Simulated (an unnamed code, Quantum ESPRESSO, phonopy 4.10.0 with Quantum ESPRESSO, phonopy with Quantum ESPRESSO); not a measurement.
**YTl (Pm-3m): what a setting does to phonons from forces**

Wanted: convergence of finite-displacement phonons of YTl (Pm-3m).

Calculated with Quantum ESPRESSO 7.5; DFT LDA, plane waves, GBRV ultrasoft pseudopotentials (first level).

## Step 1: The structure

It takes space group Pm-3m (No. 221, cubic). Conventional cell: a = 3.751 Å, b = 3.751 Å, c = 3.751 Å, α = 90.00°, β = 90.00°, γ = 90.00°. Nearest to Y lie 8 Tl at 3.25 Å. Nearest to Tl lie 8 Y at 3.25 Å. Farther neighbours are not listed.

Coordinates:

```
CELL_PARAMETERS angstrom
3.75100 0.00000 0.00000
0.00000 3.75100 0.00000
0.00000 0.00000 3.75100
ATOMIC_POSITIONS crystal
Y 0.50000 0.50000 0.50000
Tl 0.00000 0.00000 0.00000
```

## Step 2: A probe with smearing

A cheap run with smearing and empty bands tells whether the crystal has a gap, which sets the smearing width and the k meshes later on.

This step: DFT LDA, scalar-relativistic, plane waves, PAW; PAW set soft_1 (unnamed code).

Input file input.yaml:

```yaml
crystal:
  lattice:
    - [3.751, 0.0, 0.0]
    - [0.0, 3.751, 0.0]
    - [0.0, 0.0, 3.751]
  atoms:
    - { symbol: "Y", position: [0.5, 0.5, 0.5] }
    - { symbol: Tl, position: [0.0, 0.0, 0.0] }
kpoints:
  mp_grid: { grid: [6, 6, 6] }
hamiltonian:
  xc: lda
  pseudopotentials: { kind: paw, paw: { folder: soft_1 }, xc_functional: pbe }
scf:
  occupations: { method: gaussian, width: 0.1 }
output:
  forces: true
  stress: true
  eigenvalues: true
```

On the command line:

```console
$ dft run input.yaml --threads 2 --pin off --max-ram 5120MiB --backend cpu --events-out ev --progress --plain --runs-dir out
```

Numbers of over 12 decimals in the logs are rounded to 6 here.

Output:

```text
Engine: dft, x86_64-unknown-linux-gnu
Pseudopotentials: kind: paw
Pseudopotential: Y, paw, valence charge 11, recommended cutoff 420 eV (normal), soft_1/Y.paw
Pseudopotential: Tl, paw, valence charge 13, recommended cutoff 420 eV (normal), soft_1/Tl.paw
Functional definition: SPW92
  exchange = slater_x
  correlation = pw_c
Crystal: 2 atoms, lattice volume = 52.777 Å³
Basis set: ecut = 420 eV, 1021 PW (Γ)
Bands: 16, of which v1, the nominal top of the filled ones, is band 12 counted from 1 (11 counted from 0)
Symmetry: 48 space group operations
Space group: Pm-3m (ITA 221), of the structure as read, at distance tolerance 3.8e-5 Å
k-points: 20 of 216
Non-local potential: Y, projectors of the file, l = 0: 3, l = 1: 2, l = 2: 2, l = 3: 1
Non-local potential: Tl, projectors of the file, l = 0: 2, l = 1: 2, l = 2: 2, l = 3: 1
[...]
E_ewald      = -2019.578027
  E_core_change = 0.188144  (= ΣΔE_core)
  E_smearing   = -0.010588  (= −TS)
  E_closure    = -0.000000  (closes the sum)
  Σ components = -14894.741894   (vs F -14894.741894, Δ=0.00e0)
--- Forces (eV/Å), atoms counted from 1 ---
  atom   1  Y      0.00000000     0.00000000     0.00000000
  atom   2  Tl    -0.00000000     0.00000000     0.00000000
  max |Σ_I F_I| component: 2.42e-29 eV/Å
--- Stress (GPa, compression-positive) ---
       -2.649382       0.000000       0.000000
        0.000000      -2.649382       0.000000
        0.000000       0.000000      -2.649382
  P = ⅓ Tr σ = -2.6494 GPa (-26.494 kbar)
--- Band table (eV; the first three rows and the last of 20) ---
  k-point 0: bands = [... 8 lower, 0.5102, 2.8667, 11.7935, 11.7935, 15.0066, 15.0066, 15.0066, 15.3981]
  k-point 1: bands = [... 8 lower, 0.5157, 3.2140, 11.2014, 11.8226, 13.7697, 13.7697, 14.1335, 15.3689]
  k-point 2: bands = [... 8 lower, 0.5266, 4.1650, 9.1353, 11.8845, 12.8294, 12.8294, 15.0717, 15.3106]
  k-point 19: bands = [... 8 lower, 0.7453, 7.5029, 9.4082, 9.4082, 9.4082, 16.2423, 16.2423, 16.2423]
[key lines of the parts left out:]
SCF converged after 7 iterations
Free energy (F): -14894.741894 eV
Fermi energy:    11.850528 eV
```

It took 1.8 s on 2 threads of AMD EPYC 7B13 (Zen 3), shared host; peak memory 0.36 GiB.

Worked out from the results:

```yaml
pressure: -2.649 GPa
volume_per_atom: 26.39 Å³
gap_on_the_k_mesh: 0 eV
```

No gap opens on this mesh, so smearing is kept; the start stands at -2.6 GPa.

## Step 3: The level's own cell, Quantum ESPRESSO LDA

A level has its own equilibrium cell, which is sought here. Plane waves with GBRV ultrasoft potentials: the basis doesn't move with the atoms and converges with the cutoff.

This step: DFT LDA, plane waves, GBRV ultrasoft pseudopotentials (Quantum ESPRESSO 7.5).

Input file relax.py:

```python
import os
import numpy as np
from ase.io import read, write
from ase.calculators.espresso import Espresso, EspressoProfile
from ase.constraints import FixSymmetry
from ase.optimize import BFGS
from ase.filters import FrechetCellFilter

def calculator(label):
    return Espresso(profile=EspressoProfile(command='mpirun -n 2 pw.x -nk 2', pseudo_dir=os.path.abspath('pseudo')), directory=label,
                    pseudopotentials={'Y': 'Y.upf', 'Tl': 'Tl.upf'}, kpts=(12, 12, 12),
                    input_data=dict(ecutwfc=54.0, ecutrho=324.0, occupations='smearing', smearing='fd', degauss=0.00735, conv_thr=1e-10,
                                    mixing_beta=0.7, electron_maxstep=200, tprnfor=True, tstress=True))

atoms = read('POSCAR')
atoms.set_constraint(FixSymmetry(atoms, symprec=1e-3))
atoms.calc = calculator('relax')
opt = BFGS(FrechetCellFilter(atoms), trajectory='relax.traj')
if not opt.run(fmax=0.002, steps=80):
    raise RuntimeError('relaxation not converged')
print('cell', atoms.cell.cellpar().round(4), 'volume per atom', round(atoms.get_volume() / len(atoms), 4))
```

Input file POSCAR:

```
Y  Tl
 1.0000000000000000
     3.7509999999999999    0.0000000000000000    0.0000000000000000
     0.0000000000000000    3.7509999999999999    0.0000000000000000
     0.0000000000000000    0.0000000000000000    3.7509999999999999
 Y   Tl 
   1   1
Direct
  0.5000000000000000  0.5000000000000000  0.5000000000000000
  0.0000000000000000  0.0000000000000000  0.0000000000000000
```

On the command line:

```console
$ python relax.py
```

Output:

```text
[clock times left out]
Step          Energy          fmax
BFGS:    0    -3234.924842        0.509213
BFGS:    1    -3234.933937        0.399819
BFGS:    2    -3234.946747        0.012666
BFGS:    3    -3234.946849        0.000669
cell [ 3.6895  3.6895  3.6895 90.     90.     90.    ] volume per atom 25.1122
```

Hardware: 2 MPI ranks.

Relaxation path:

```csv
step,energy less that of the first step (eV),volume (Å³)
1,0.0000,52.78
2,-0.0091,52.20
3,-0.0219,50.16
4,-0.0220,50.22
```

```csv
"conventional cell, symmetrised",before,after,change
a (Å),3.751,3.690,-1.6 %
b (Å),3.751,3.690,-1.6 %
c (Å),3.751,3.690,-1.6 %
volume (Å³/atom),26.39,25.11,-4.8 %
```

The relaxed structure:

```
Y Tl
1.0
     3.68953    0.00000    0.00000
     0.00000    3.68953    0.00000
     0.00000    0.00000    3.68953
Y Tl
1 1
Cartesian
  1.8448 1.8448 1.8448
  0.0000 0.0000 0.0000
```

Worked out from the results:

| Property | Result |
| --- | --- |
| volume per atom | 25.11 Å³ |

The cutoff is raised for this step, since the stress converges more slowly than the forces and a low one would shrink the cell.

## Step 4: Displaced cells, k mesh 16×16×16

At the zone centre all cells move alike, so single atoms of the unit cell are moved, by 0.02 Å along the few directions that symmetry leaves unlike.

Input file forces.py:

```python
import os
import numpy as np
from ase.io import read, write
from ase.calculators.espresso import Espresso, EspressoProfile
from glob import glob

def calculator(label):
    return Espresso(profile=EspressoProfile(command='mpirun -n 2 pw.x -nk 2', pseudo_dir=os.path.abspath('pseudo')), directory=label,
                    pseudopotentials={'Y': 'Y.upf', 'Tl': 'Tl.upf'}, kpts=(16, 16, 16),
                    input_data=dict(ecutwfc=40.0, ecutrho=240.0, occupations='smearing', smearing='fd', degauss=0.00735, conv_thr=1e-10,
                                    mixing_beta=0.7, electron_maxstep=200, tprnfor=True, tstress=False))

forces = []
for name in sorted(glob('POSCAR-*')):
    atoms = read(name, format='vasp')
    atoms.calc = calculator(name.replace('POSCAR', 'disp'))
    forces.append(atoms.get_forces())
    print(name, 'energy', round(atoms.get_potential_energy(), 6), 'eV  largest force', round(float(abs(forces[-1]).max()), 5), 'eV/A', flush=True)
np.save('forces.npy', np.array(forces))
```

Input file POSCAR:

```
Y  Tl
 1.0000000000000000
     3.6895325999999988    0.0000000000000000    0.0000000000000000
     0.0000000000000000    3.6895325999999988    0.0000000000000000
     0.0000000000000000    0.0000000000000000    3.6895325999999988
 Y   Tl 
   1   1
Direct
  0.4999999999999999  0.4999999999999999  0.4999999999999999
  0.0000000000000000  0.0000000000000000  0.0000000000000000
```

Input file displace.py:

```python
import phonopy
from phonopy.interface.calculator import read_crystal_structure, write_supercells_with_displacements

cell, info = read_crystal_structure('POSCAR', interface_mode='vasp')
ph = phonopy.Phonopy(cell, supercell_matrix=[1, 1, 1], primitive_matrix='P')
ph.generate_displacements(distance=0.02)
write_supercells_with_displacements('vasp', ph.supercell, ph.supercells_with_displacements)
ph.save('phonopy_disp.yaml')
print(len(ph.supercells_with_displacements), 'displaced supercells of', len(ph.supercell), 'atoms')
```

On the command line:

```console
$ python displace.py
$ python forces.py
```

Output:

```text
POSCAR-001 energy -3234.90729 eV  largest force 0.05151 eV/A
POSCAR-002 energy -3234.90735 eV  largest force 0.0515 eV/A
```

Hardware: 2 MPI ranks.

The largest force component is 0.052 eV/Å. The forces are taken at 40 Ry, well under the cutoff of the relaxation, so they carry a larger basis error.

## Step 5: From forces to phonons, k mesh 16×16×16

Forces over shifts give the constants, symmetry fills in the rest, and the drift of the forces is removed so that the acoustic modes vanish at Γ.

Input file phonons.py:

```python
import numpy as np
import phonopy

ph = phonopy.load('phonopy_disp.yaml', produce_fc=False, is_nac=False)
f = np.load('forces.npy')
ph.forces = f - f.mean(axis=1, keepdims=True)
ph.produce_force_constants()
ph.symmetrize_force_constants()
ph.run_qpoints([[0, 0, 0]])
print('THz', np.round(ph.qpoints.frequencies[0], 3))
ph.set_irreps([0, 0, 0], degeneracy_tolerance=0.05)
ph.show_irreps()
```

On the command line:

```console
$ python phonons.py
```

Output:

```text
THz [-0.    -0.     0.     3.187  3.187  3.187]

-------------------------------
  Irreducible representations
-------------------------------
q-point: [0. 0. 0.]
Point group: m-3m
Point group at q-point: m-3m

Original rotation matrices:

     1         2         3         4         5         6
 --------  --------  --------  --------  --------  --------
  1  0  0  -1  0  0   0 -1  0   0  1  0  -1  0  0   1  0  0
  0  1  0   0 -1  0   1  0  0  -1  0  0   0 -1  0   0  1  0
  0  0  1   0  0 -1   0  0  1   0  0 -1   0  0  1   0  0 -1

     7         8         9        10        11        12
 --------  --------  --------  --------  --------  --------
  0  1  0   0 -1  0   1  0  0  -1  0  0   0 -1  0   0  1  0
 -1  0  0   1  0  0   0 -1  0   0  1  0  -1  0  0   1  0  0
  0  0  1   0  0 -1   0  0 -1   0  0  1   0  0 -1   0  0  1

    13        14        15        16        17        18
 --------  --------  --------  --------  --------  --------
 -1  0  0   1  0  0   0  1  0   0 -1  0   0  0  1   0  0 -1
  0  1  0   0 -1  0   1  0  0  -1  0  0   1  0  0  -1  0  0
  0  0 -1   0  0  1   0  0 -1   0  0  1   0  1  0   0 -1  0

    19        20        21        22        23        24
 --------  --------  --------  --------  --------  --------
  0  0  1   0  0 -1   0  0  1   0  0 -1   0  0  1   0  0 -1
  0 -1  0   0  1  0  -1  0  0   1  0  0   0  1  0   0 -1  0
  1  0  0  -1  0  0   0 -1  0   0  1  0  -1  0  0   1  0  0

    25        26        27        28        29        30
 --------  --------  --------  --------  --------  --------
  0  0 -1   0  0  1   0  0 -1   0  0  1   0  0 -1   0  0  1
  1  0  0  -1  0  0   0 -1  0   0  1  0  -1  0  0   1  0  0
  0 -1  0   0  1  0  -1  0  0   1  0  0   0  1  0   0 -1  0

    31        32        33        34        35        36
 --------  --------  --------  --------  --------  --------
  0  0 -1   0  0  1   0  1  0   0 -1  0   1  0  0  -1  0  0
[...]
37        38        39        40        41        42
 --------  --------  --------  --------  --------  --------
[...]
43        44        45        46        47        48
 --------  --------  --------  --------  --------  --------
[...]
Transformation matrix:

 1.000  0.000  0.000
 0.000  1.000  0.000
 0.000  0.000  1.000

Rotation matrices after transformation matrix:

     E         i        C4        S4       C4^2       sgh
 --------  --------  --------  --------  --------  --------
[...]
C4        S4       C4^2       sgh       C2        sgd
 --------  --------  --------  --------  --------  --------
[...]
C4^2       sgh       C2        sgd       C3        S6
 --------  --------  --------  --------  --------  --------
[...]
C2        sgd       C3        S6        C4        S4
 --------  --------  --------  --------  --------  --------
[...]
C3        S6        C2        sgd       C3        S6
 --------  --------  --------  --------  --------  --------
[...]
C4        S4        C3        S6        C4        S4
 --------  --------  --------  --------  --------  --------
[...]
0  1  0   0 -1  0   0  0  1   0  0 -1   0  0  1   0  0 -1
  1  0  0  -1  0  0   1  0  0  -1  0  0   0 -1  0   0  1  0

    C3        S6        C2        sgd       C3        S6
 --------  --------  --------  --------  --------  --------
  0 -1  0   0  1  0  -1  0  0   1  0  0   0 -1  0   0  1  0
  0  0  1   0  0 -1   0  0  1   0  0 -1   0  0 -1   0  0  1
 -1  0  0   1  0  0   0  1  0   0 -1  0   1  0  0  -1  0  0

    C2        sgd       C3        S6        C4        S4
 --------  --------  --------  --------  --------  --------
 -1  0  0   1  0  0   0  1  0   0 -1  0   1  0  0  -1  0  0
  0  0 -1   0  0  1   0  0 -1   0  0  1   0  0 -1   0  0  1
  0 -1  0   0  1  0  -1  0  0   1  0  0   0  1  0   0 -1  0

Character table:

  1 (  -0.000): T1u
    ( 3,   0.0) ( 3, 180.0) ( 1,   0.0) ( 1, 180.0) ( 1, 180.0) ( 1,   0.0)
    ( 1,   0.0) ( 1, 180.0) ( 1, 180.0) ( 1,   0.0) ( 1, 180.0) ( 1,   0.0)
    ( 1, 180.0) ( 1,   0.0) ( 1, 180.0) ( 1,   0.0) ( 0,   0.0) ( 0,   0.0)
    ( 1, 180.0) ( 1,   0.0) ( 0,   0.0) ( 0,   0.0) ( 1,   0.0) ( 1, 180.0)
    ( 0,   0.0) ( 0,   0.0) ( 1, 180.0) ( 1,   0.0) ( 0,   0.0) ( 0,   0.0)
    ( 1,   0.0) ( 1, 180.0) ( 0,   0.0) ( 0,   0.0) ( 1,   0.0) ( 1, 180.0)
    ( 0,   0.0) ( 0,   0.0) ( 1, 180.0) ( 1,   0.0) ( 0,   0.0) ( 0,   0.0)
    ( 1, 180.0) ( 1,   0.0) ( 0,   0.0) ( 0,   0.0) ( 1,   0.0) ( 1, 180.0)

  4 (   3.187): T1u
    ( 3,   0.0) ( 3, 180.0) ( 1,   0.0) ( 1, 180.0) ( 1, 180.0) ( 1,   0.0)
    ( 1,   0.0) ( 1, 180.0) ( 1, 180.0) ( 1,   0.0) ( 1, 180.0) ( 1,   0.0)
    ( 1, 180.0) ( 1,   0.0) ( 1, 180.0) ( 1,   0.0) ( 0,   0.0) ( 0,   0.0)
    ( 1, 180.0) ( 1,   0.0) ( 0,   0.0) ( 0,   0.0) ( 1,   0.0) ( 1, 180.0)
    ( 0,   0.0) ( 0,   0.0) ( 1, 180.0) ( 1,   0.0) ( 0,   0.0) ( 0,   0.0)
    ( 1,   0.0) ( 1, 180.0) ( 0,   0.0) ( 0,   0.0) ( 1,   0.0) ( 1, 180.0)
    ( 0,   0.0) ( 0,   0.0) ( 1, 180.0) ( 1,   0.0) ( 0,   0.0) ( 0,   0.0)
    ( 1, 180.0) ( 1,   0.0) ( 0,   0.0) ( 0,   0.0) ( 1,   0.0) ( 1, 180.0)
```

Worked out from the results:

| Quantity | Value |
| --- | --- |
| highest optical zone-centre mode (no LO-TO term) | 106.3 cm⁻¹ |
| lowest optical zone-centre mode | 106.3 cm⁻¹ |

No LO-TO term; unit eigenvectors of the mass-weighted matrix. The modes at Γ (shares of kinetic energy by element, %):

```csv
mode,frequency (cm⁻¹),symmetry,Y %,Tl %
1,0.0,T1u,30,70
2,0.0,T1u,30,70
3,0.0,T1u,30,70
4,106.3,T1u,70,30
5,106.3,T1u,70,30
6,106.3,T1u,70,30
```

Displacements in mode 4 (106.3 cm⁻¹), the largest set to 1:
```
Y1   0.00  0.00  1.00
Tl2  0.00  0.00 -0.44
```

The lowest optical mode at Γ lies at 106 cm⁻¹.

## Step 6: Forces on displaced atoms, k mesh 4×4×4

Forces are sums over the zone, so the k mesh is scanned at a fixed cell.

Changes to forces.py since step 4:

```diff
@@ -8,3 +8,3 @@
     return Espresso(profile=EspressoProfile(command='mpirun -n 2 pw.x -nk 2', pseudo_dir=os.path.abspath('pseudo')), directory=label,
-                    pseudopotentials={'Y': 'Y.upf', 'Tl': 'Tl.upf'}, kpts=(16, 16, 16),
+                    pseudopotentials={'Y': 'Y.upf', 'Tl': 'Tl.upf'}, kpts=(4, 4, 4),
                     input_data=dict(ecutwfc=40.0, ecutrho=240.0, occupations='smearing', smearing='fd', degauss=0.00735, conv_thr=1e-10,
```

POSCAR is that of step 4.

displace.py is that of step 4.

On the command line:

```console
$ python displace.py
$ python forces.py
```

Output:

```text
POSCAR-001 energy -3234.910934 eV  largest force 0.05645 eV/A
POSCAR-002 energy -3234.910994 eV  largest force 0.0564 eV/A
```

The largest force component is 0.056 eV/Å.

## Step 7: Force constants by phonopy, k mesh 4×4×4

phonons.py is that of step 5.

On the command line:

```console
$ python phonons.py
```

Output:

```text
THz [-0.    -0.     0.     3.336  3.336  3.336]

-------------------------------
  Irreducible representations
-------------------------------
q-point: [0. 0. 0.]
Point group: m-3m
Point group at q-point: m-3m

Original rotation matrices:

     1         2         3         4         5         6
 --------  --------  --------  --------  --------  --------
  1  0  0  -1  0  0   0 -1  0   0  1  0  -1  0  0   1  0  0
  0  1  0   0 -1  0   1  0  0  -1  0  0   0 -1  0   0  1  0
  0  0  1   0  0 -1   0  0  1   0  0 -1   0  0  1   0  0 -1

     7         8         9        10        11        12
 --------  --------  --------  --------  --------  --------
[...]
13        14        15        16        17        18
 --------  --------  --------  --------  --------  --------
[...]
37        38        39        40        41        42
[...]
43        44        45        46        47        48
[...]
Transformation matrix:

 1.000  0.000  0.000
 0.000  1.000  0.000
 0.000  0.000  1.000

[...]
C4        S4       C4^2       sgh       C2        sgd
[...]
C4^2       sgh       C2        sgd       C3        S6
[...]
C2        sgd       C3        S6        C4        S4
[...]
C3        S6        C2        sgd       C3        S6
[...]
C4        S4        C3        S6        C4        S4
[...]
C3        S6        C2        sgd       C3        S6
 --------  --------  --------  --------  --------  --------
[...]
C2        sgd       C3        S6        C4        S4
 --------  --------  --------  --------  --------  --------
[...]
0  0 -1   0  0  1   0  0 -1   0  0  1   0  0 -1   0  0  1
  0 -1  0   0  1  0  -1  0  0   1  0  0   0  1  0   0 -1  0

Character table:

  1 (  -0.000): T1u
    ( 3,   0.0) ( 3, 180.0) ( 1,   0.0) ( 1, 180.0) ( 1, 180.0) ( 1,   0.0)
    ( 1,   0.0) ( 1, 180.0) ( 1, 180.0) ( 1,   0.0) ( 1, 180.0) ( 1,   0.0)
    ( 1, 180.0) ( 1,   0.0) ( 1, 180.0) ( 1,   0.0) ( 0,   0.0) ( 0,   0.0)
[...]
4 (   3.336): T1u
[...]
( 0,   0.0) ( 0,   0.0) ( 1, 180.0) ( 1,   0.0) ( 0,   0.0) ( 0,   0.0)
    ( 1, 180.0) ( 1,   0.0) ( 0,   0.0) ( 0,   0.0) ( 1,   0.0) ( 1, 180.0)
```

The highest optical mode goes from 106 cm⁻¹ in the first run to 111 cm⁻¹ in the same cell.

## Step 8: The two compared: Quantum ESPRESSO LDA GBRV ultrasoft 40 (own cell), k 16x16x16 and Quantum ESPRESSO LDA GBRV ultrasoft 40, k 4x4x4

Both runs label their modes, so like is set beside like.

Worked out from the results:

- root-mean-square difference: 4.96 cm⁻¹
- largest difference: 4.96 cm⁻¹

Optical modes, paired by symmetry label. Frequencies side by side, by row:

```csv
q (reciprocal lattice),mode,"Quantum ESPRESSO LDA GBRV ultrasoft 40 (own cell), k 16x16x16 (cm⁻¹)","Quantum ESPRESSO LDA GBRV ultrasoft 40, k 4x4x4 (cm⁻¹)"
0 0 0,4,106.3,111.3
0 0 0,5,106.3,111.3
0 0 0,6,106.3,111.3
```

The largest difference on the solved modes is 5.0 cm⁻¹, 4.7 % of the first level's highest frequency, on a mode that goes from 106 to 111 cm⁻¹.

## Step 9: Forces on displaced atoms, k mesh 6×6×6

Changes to forces.py since step 6:

```diff
@@ -8,3 +8,3 @@
     return Espresso(profile=EspressoProfile(command='mpirun -n 2 pw.x -nk 2', pseudo_dir=os.path.abspath('pseudo')), directory=label,
-                    pseudopotentials={'Y': 'Y.upf', 'Tl': 'Tl.upf'}, kpts=(4, 4, 4),
+                    pseudopotentials={'Y': 'Y.upf', 'Tl': 'Tl.upf'}, kpts=(6, 6, 6),
                     input_data=dict(ecutwfc=40.0, ecutrho=240.0, occupations='smearing', smearing='fd', degauss=0.00735, conv_thr=1e-10,
```

POSCAR is that of step 6.

displace.py is that of step 6.

On the command line:

```console
$ python displace.py
$ python forces.py
```

Output:

```text
POSCAR-001 energy -3234.877994 eV  largest force 0.04972 eV/A
POSCAR-002 energy -3234.878053 eV  largest force 0.04971 eV/A
```

The largest force component is 0.050 eV/Å.

(Part 1 of 2 ends here.)

[Host names and launcher messages were left out of these logs when they were recorded.]

[Logs are printed without paths, hosts, clocks, repeated set-up lines and the standing remarks that a program may print on its own settings, such as how far it seeks lower states.]

[Hosts, paths, dates, database ids (printed as entryN), source tags and the programs' standing remarks are cut or masked in the printed files.]
